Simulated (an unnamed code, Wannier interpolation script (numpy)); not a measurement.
# Strain and the Hall conductivities of AlRu, part 2 of 2

How sensitive is the Hall response of AlRu to the lattice?

unnamed code; LDA, plane waves, spinors with spin–orbit coupling; Wannier interpolation.

So far, spin Hall conductivity: step 4 (Berry-phase sums) 88; step 7 (sums over the zone) 98.

## 8. The state with spin–orbit coupling, the unnamed code

Level of this step: LDA plane-wave DFT on spinors with spin-orbit coupling, PAW potentials (unnamed code).

The cell is changed (axial strain -0.040, counted from the unstrained cell), and the chain is run anew.

The cell differs from the one that the last finished run ended in (a 3.021 → 3.053 Å, b 3.021 → 3.053 Å, c 3.021 → 2.872 Å).

File input.yaml:

```yaml
crystal:
  lattice:
    - [3.05328896, 0.0, 0.0]
    - [0.0, 3.05328896, 0.0]
    - [0.0, 0.0, 2.871936]
  atoms:
    - { symbol: Al, position: [0.0, 0.0, 0.0] }
    - { symbol: Ru, position: [0.5, 0.5, 0.5] }
kpoints:
  mp_grid: { grid: [7, 7, 7] }
  band_path:
    path:
      - [0.0, 0.0, 0.0]
      - [0.0, 0.5, 0.0]
      - [0.5, 0.5, 0.0]
      - [0.0, 0.0, 0.0]
      - [0.0, 0.0, 0.5]
      - [0.0, 0.5, 0.5]
    npoints: 15
scf:
  occupations: { method: fermi_dirac, width: 0.05 }
  n_extra_bands: 17
  max_iter: 120
hamiltonian:
  xc: lda
magnetization:
  noncollinear: true
  spin_orbit: true
output:
  write_bands: true
  eigenvalues: true
checkpoint:
  write: ck
```

On the command line:

```
> dft run input.yaml --threads 2 --pin off --max-ram 5120MiB --backend cpu --events-out ev --progress --plain --runs-dir out
```

Numbers of over 12 decimals in the logs are rounded to 6 here.

Output:

```text
[...]
Crystal: 2 atoms, lattice volume = 26.774 Å³
Basis set: ecut = 420 eV, 497 PW (Γ)
Bands: 36, of which v1, the nominal top of the filled ones, is band 19 counted from 1 (18 counted from 0)
Symmetry: 16 space group operations + 16 with time reversal
[...]
k-points: 40 of 343
Projection manifold: j_resolved (fully-relativistic pseudo-atomic orbitals)
[...]
k-point 0: bands = [... 15 lower, 15.7499, 16.1078, 16.1078, 16.2765, 16.2765, 21.1293, 21.1293, 21.3419, ... 13 higher]
  k-point 1: bands = [... 15 lower, 15.5372, 15.6316, 15.6316, 15.8812, 15.8812, 21.2437, 21.2437, 21.9704, ... 13 higher]
  k-point 2: bands = [... 15 lower, 14.5845, 14.7069, 14.7069, 15.9915, 15.9915, 19.1856, 19.1856, 23.7050, ... 13 higher]
  k-point 39: bands = [... 15 lower, 16.6241, 16.9094, 16.9094, 18.4031, 18.4031, 18.9620, 18.9620, 20.2617, ... 13 higher]
[key lines of the parts left out:]
SCF converged after 7 iterations
Magnetization: |M| = 0.0000 μB,  M = (+0.0000, +0.0000, +0.0000) μB
Free energy (F): -6273.940655 eV
Fermi energy:    15.887561 eV
```

It took 5.9 s on 2 threads of Arm Neoverse V2, shared host; peak memory 0.38 GiB; 11 s of CPU time.

Read from the output:

* Fermi energy: 15.89 eV

The run, held to time reversal, converged; its Fermi energy lies at 15.89 eV on this program's zero.

## 9. Overlaps and projections

The Wannier step is made anew for this run.

Trial orbitals: Al 3s, Al 3p, Ru 5s, Ru 5p and Ru 4d (26 spinor functions). The windows are counted from the Fermi energy of the run before: outer to 44.1 eV above it, frozen to 3.0 eV.

input.yaml, the sections that differ from step 8:

```yaml
kpoints:
  mp_grid: { grid: [7, 7, 7] }
checkpoint:
  read: ck
output:
  wannier:
    kmesh: [5, 5, 5]
    projections:
      - { species: Al, l: s, shell: 3 }
      - { species: Al, l: p, shell: 3 }
      - { species: Ru, l: s, shell: 5 }
      - { species: Ru, l: p, shell: 5 }
      - { species: Ru, l: d, shell: 4 }
    seedname: w
    disentanglement: { window: [6.02, 60.02], frozen_window: [6.02, 18.89] }
# crystal, scf, hamiltonian, magnetization: as in step 8
```

Output:

```text
[...]
Crystal: 2 atoms, lattice volume = 26.774 Å³
Basis set: ecut = 420 eV, 497 PW (Γ)
Bands: 36, of which v1, the nominal top of the filled ones, is band 19 counted from 1 (18 counted from 0)
Symmetry: 16 space group operations + 16 with time reversal
[...]
k-points: 40 of 343
Projection manifold: j_resolved (fully-relativistic pseudo-atomic orbitals)
[...]
k-point 0: bands = [... 15 lower, 15.7500, 16.1079, 16.1079, 16.2766, 16.2766, 21.1292, 21.1292, 21.3419, ... 13 higher]
  k-point 1: bands = [... 15 lower, 15.5373, 15.6317, 15.6317, 15.8813, 15.8813, 21.2437, 21.2437, 21.9704, ... 13 higher]
  k-point 2: bands = [... 15 lower, 14.5846, 14.7069, 14.7069, 15.9916, 15.9916, 19.1856, 19.1856, 23.7050, ... 13 higher]
  k-point 39: bands = [... 15 lower, 16.6243, 16.9094, 16.9094, 18.4031, 18.4031, 18.9620, 18.9620, 20.2617, ... 13 higher]
[key lines of the parts left out:]
SCF converged after 3 iterations
Magnetization: |M| = 0.0000 μB,  M = (+0.0000, +0.0000, +0.0000) μB
Free energy (F): -6273.940655 eV
Fermi energy:    15.887646 eV
```

It took 17 s on 2 threads; peak memory 0.61 GiB; 31 s of CPU time.

The run wrote the overlaps, projections and energies for the next step.

## 10. Interpolation on dense meshes

The script again builds its own model from the overlaps and sums it.

File berry.in:

```
seed = w
model = projections
fermi_energy = 15.88756
temperature = 300
threads = 2
electrons = 11
meshes = 20 20 20  45 45 45  70 70 70
reduce_mesh = true
outer_window = 6.02 59.18
frozen_window = 6.02 18.89
subspace_iterations = 15
spread_steps = 150
start = atomic
broadening = 0.1
bands_file = bands.tsv
path = 0 0 0  0 0.5 0  0.5 0.5 0  0 0 0  0 0 0.5  0 0.5 0.5
check_window = 1.5
```

On the command line:

```
> python berry.py berry.in
```

Output:

```text
Wannier interpolation of Berry-phase quantities

 bands 74, functions 26, k-points 125 (5 5 5), neighbours 6
 states in the outer window: 56 to 64; frozen: 12 to 14
 subspace: Omega_I = 20.5673 A^2 after 15 iterations; least singular value of the projections 5.50e-02; spread descent 49 steps; share on the trial orbitals 0.9812
 total spread 33.8759 A^2
   n      centre (A)                     spread (A^2)
   1    0.0000    0.0000    0.0000     1.2358
   2    0.0000    0.0000    0.0000     1.2358
   3    0.0000    0.0000    0.0000     1.3137
   4    0.0000    0.0000    0.0000     1.3137
   5    0.0000    0.0000    0.0000     1.2965
   6    0.0000    0.0000    0.0000     1.2965
[...]
sums are averaged over 32 operations of the point group (16 with time reversal)
 Fermi level of the model for 11 electrons at 300 K: 15.8690 eV (-19 meV from the typed one)

 bands on the path within 1.5 eV of the Fermi level: miss against the run's own, r.m.s. 21.0 meV, largest 111 meV (702 levels)
 model ready after 10 s

 anomalous Hall conductivity at the Fermi level (S/cm)
   mesh            T = 0: yz          zx          xy    |  T: yz          zx          xy       seconds   points summed
   20   20   20          0.0         0.0         0.0  |         0.0         0.0         0.0       4.8      8000
   45   45   45          0.0         0.0         0.0  |         0.0         0.0         0.0       5.5      9375
   70   70   70          0.0         0.0         0.0  |         0.0         0.0         0.0      20.9     36000
 mesh 20 20 20: spin Hall z:xy x:yz y:zx     154.6      74.2      64.5; orbital    1497.4     744.8     467.0; Nernst   0.000   0.000   0.000
 mesh 45 45 45: spin Hall z:xy x:yz y:zx     177.5      66.2      60.4; orbital    1358.7     823.3     569.8; Nernst   0.000   0.000   0.000
 mesh 70 70 70: spin Hall z:xy x:yz y:zx     182.8      69.1      63.5; orbital    1332.4     814.4     580.5; Nernst   0.000   0.000   0.000
 largest part removed by the averaging on the shifted mesh 20 20 20 (noise of model and mesh): ahc 0, shc 24, ohc 283

 at the Fermi level, T = 300 K: states below 11.000, density of states 1.540 /eV a cell
[...]
plasma energies xx yy zz (eV):    7.526    7.526    7.846
[...]
spin Hall conductivity ((hbar/e) S/cm); rows current, columns field
   x         0.0        0.0        0.0
             0.0        0.0       69.1
             0.0      -63.5        0.0
   y         0.0        0.0      -69.1
             0.0        0.0        0.0
            63.5        0.0        0.0
   z         0.0      182.8        0.0
          -182.8        0.0        0.0
             0.0        0.0        0.0
 orbital (atom-centred) Hall conductivity ((hbar/e) S/cm); rows current, columns field
   x         0.0        0.0        0.0
             0.0        0.0      814.4
             0.0     -580.5        0.0
   y         0.0        0.0     -814.4
             0.0        0.0        0.0
           580.5        0.0        0.0
   z         0.0     1332.4        0.0
         -1332.4        0.0        0.0
             0.0        0.0        0.0
[...]
done after 41 s
```

It took 41 s on 2 threads; peak memory 0.37 GiB; 75 s of CPU time.

The model follows the run's bands within 1.5 eV of the Fermi energy to 21 meV r.m.s. and 111 meV at worst, inside the 50 and 400 meV that were set as limits.

On the meshes from coarse to fine the spin Hall component z:xy at 300 K reads 155, 178 and 183 (hbar/e) S/cm. The last step changes it by about 3 %.

## 11. The runs together

```
                 run  spin Hall conductivity ((hbar/e) S/cm)  miss along the path near the Fermi energy, r.m.s. (eV)  core-minutes
          unstrained                                      88                                                  0.0180           1.7
volume strain +0.030                                      98                                                  0.0169           1.7
 axial strain -0.040                                     183                                                  0.0210           2.1
```

The runs together, line z:xy. Spin Hall conductivity, z:xy against shift of the Fermi energy, zero at the neutral filling; values in (hbar/e) S/cm:

```csv
shift of the Fermi energy (eV),unstrained,volume strain +0.030,axial strain -0.040
-1.50,-871,-762,-419
-1.35,-1000,-1010,-727
-1.20,-670,-892,-259
-1.05,-408,-527,-54.8
-0.95,-264,-321,9.1
-0.80,-175,-194,60.4
-0.65,-160,-171,47.3
-0.50,-26.9,-54.8,76.7
-0.35,110,114,207
-0.20,114,124,210
-0.05,95.2,104,194
0.00,88.2,97.5,183
0.05,86,95.7,173
0.20,54.3,59.1,132
0.35,20.6,26.4,72.6
0.50,9.2,14.8,47.2
0.65,1.2,6.2,41.2
0.80,-3.5,1.7,36.3
0.95,-4.8,2.9,42.9
1.05,-5.9,5,46.3
1.20,1.7,15.7,59.2
1.35,19.2,44.8,80.6
1.50,63,81.3,93.4
```

The three components z:xy, x:yz and y:zx, in (ħ/e) S/cm:

```csv
run,z:xy,x:yz,y:zx
unstrained,88,88,88
volume strain +0.030,98,98,98
axial strain -0.040,183,69,64
```

## 12. What came out

| Property | Result |
| --- | --- |
| spin Hall conductivity z:xy, unstrained | 88 (hbar/e) S/cm |
| spin Hall conductivity z:xy, volume strain +0.030 | 98 (hbar/e) S/cm |
| spin Hall conductivity z:xy, axial strain -0.040 | 183 (hbar/e) S/cm |

**Reading.** The component that moves most, z:xy, spans 88 to 183 (ħ/e) S/cm over the 3 runs whose values stand. Atoms moved with the cell and were not relaxed. The key l_leaves_out is set in some of the runs alone, so the orbital Hall values in their logs rest on different operators. Axial strain changes the main axis by the stated share at fixed volume. Only the intrinsic part is computed; wherever there are carriers, scattering adds side-jump and skew parts of either sign.

[Logs and program files are shortened in this print: banners, set-up blocks, solver, clock and traceback lines can be left out without a mark of their own.]

[Logs are printed without paths, hosts, clocks, repeated set-up lines and the standing remarks that a program may print on its own settings, such as how far it seeks lower states.]

[Hosts, paths, dates, database ids (printed as entryN), source tags and the programs' standing remarks are cut or masked in the printed files.]

[Where a cell is said to come from a database of computed structures, the database is the Materials Project.]

[Lattice constants of own cells that a recipe calls measured were typed without a cited source.]
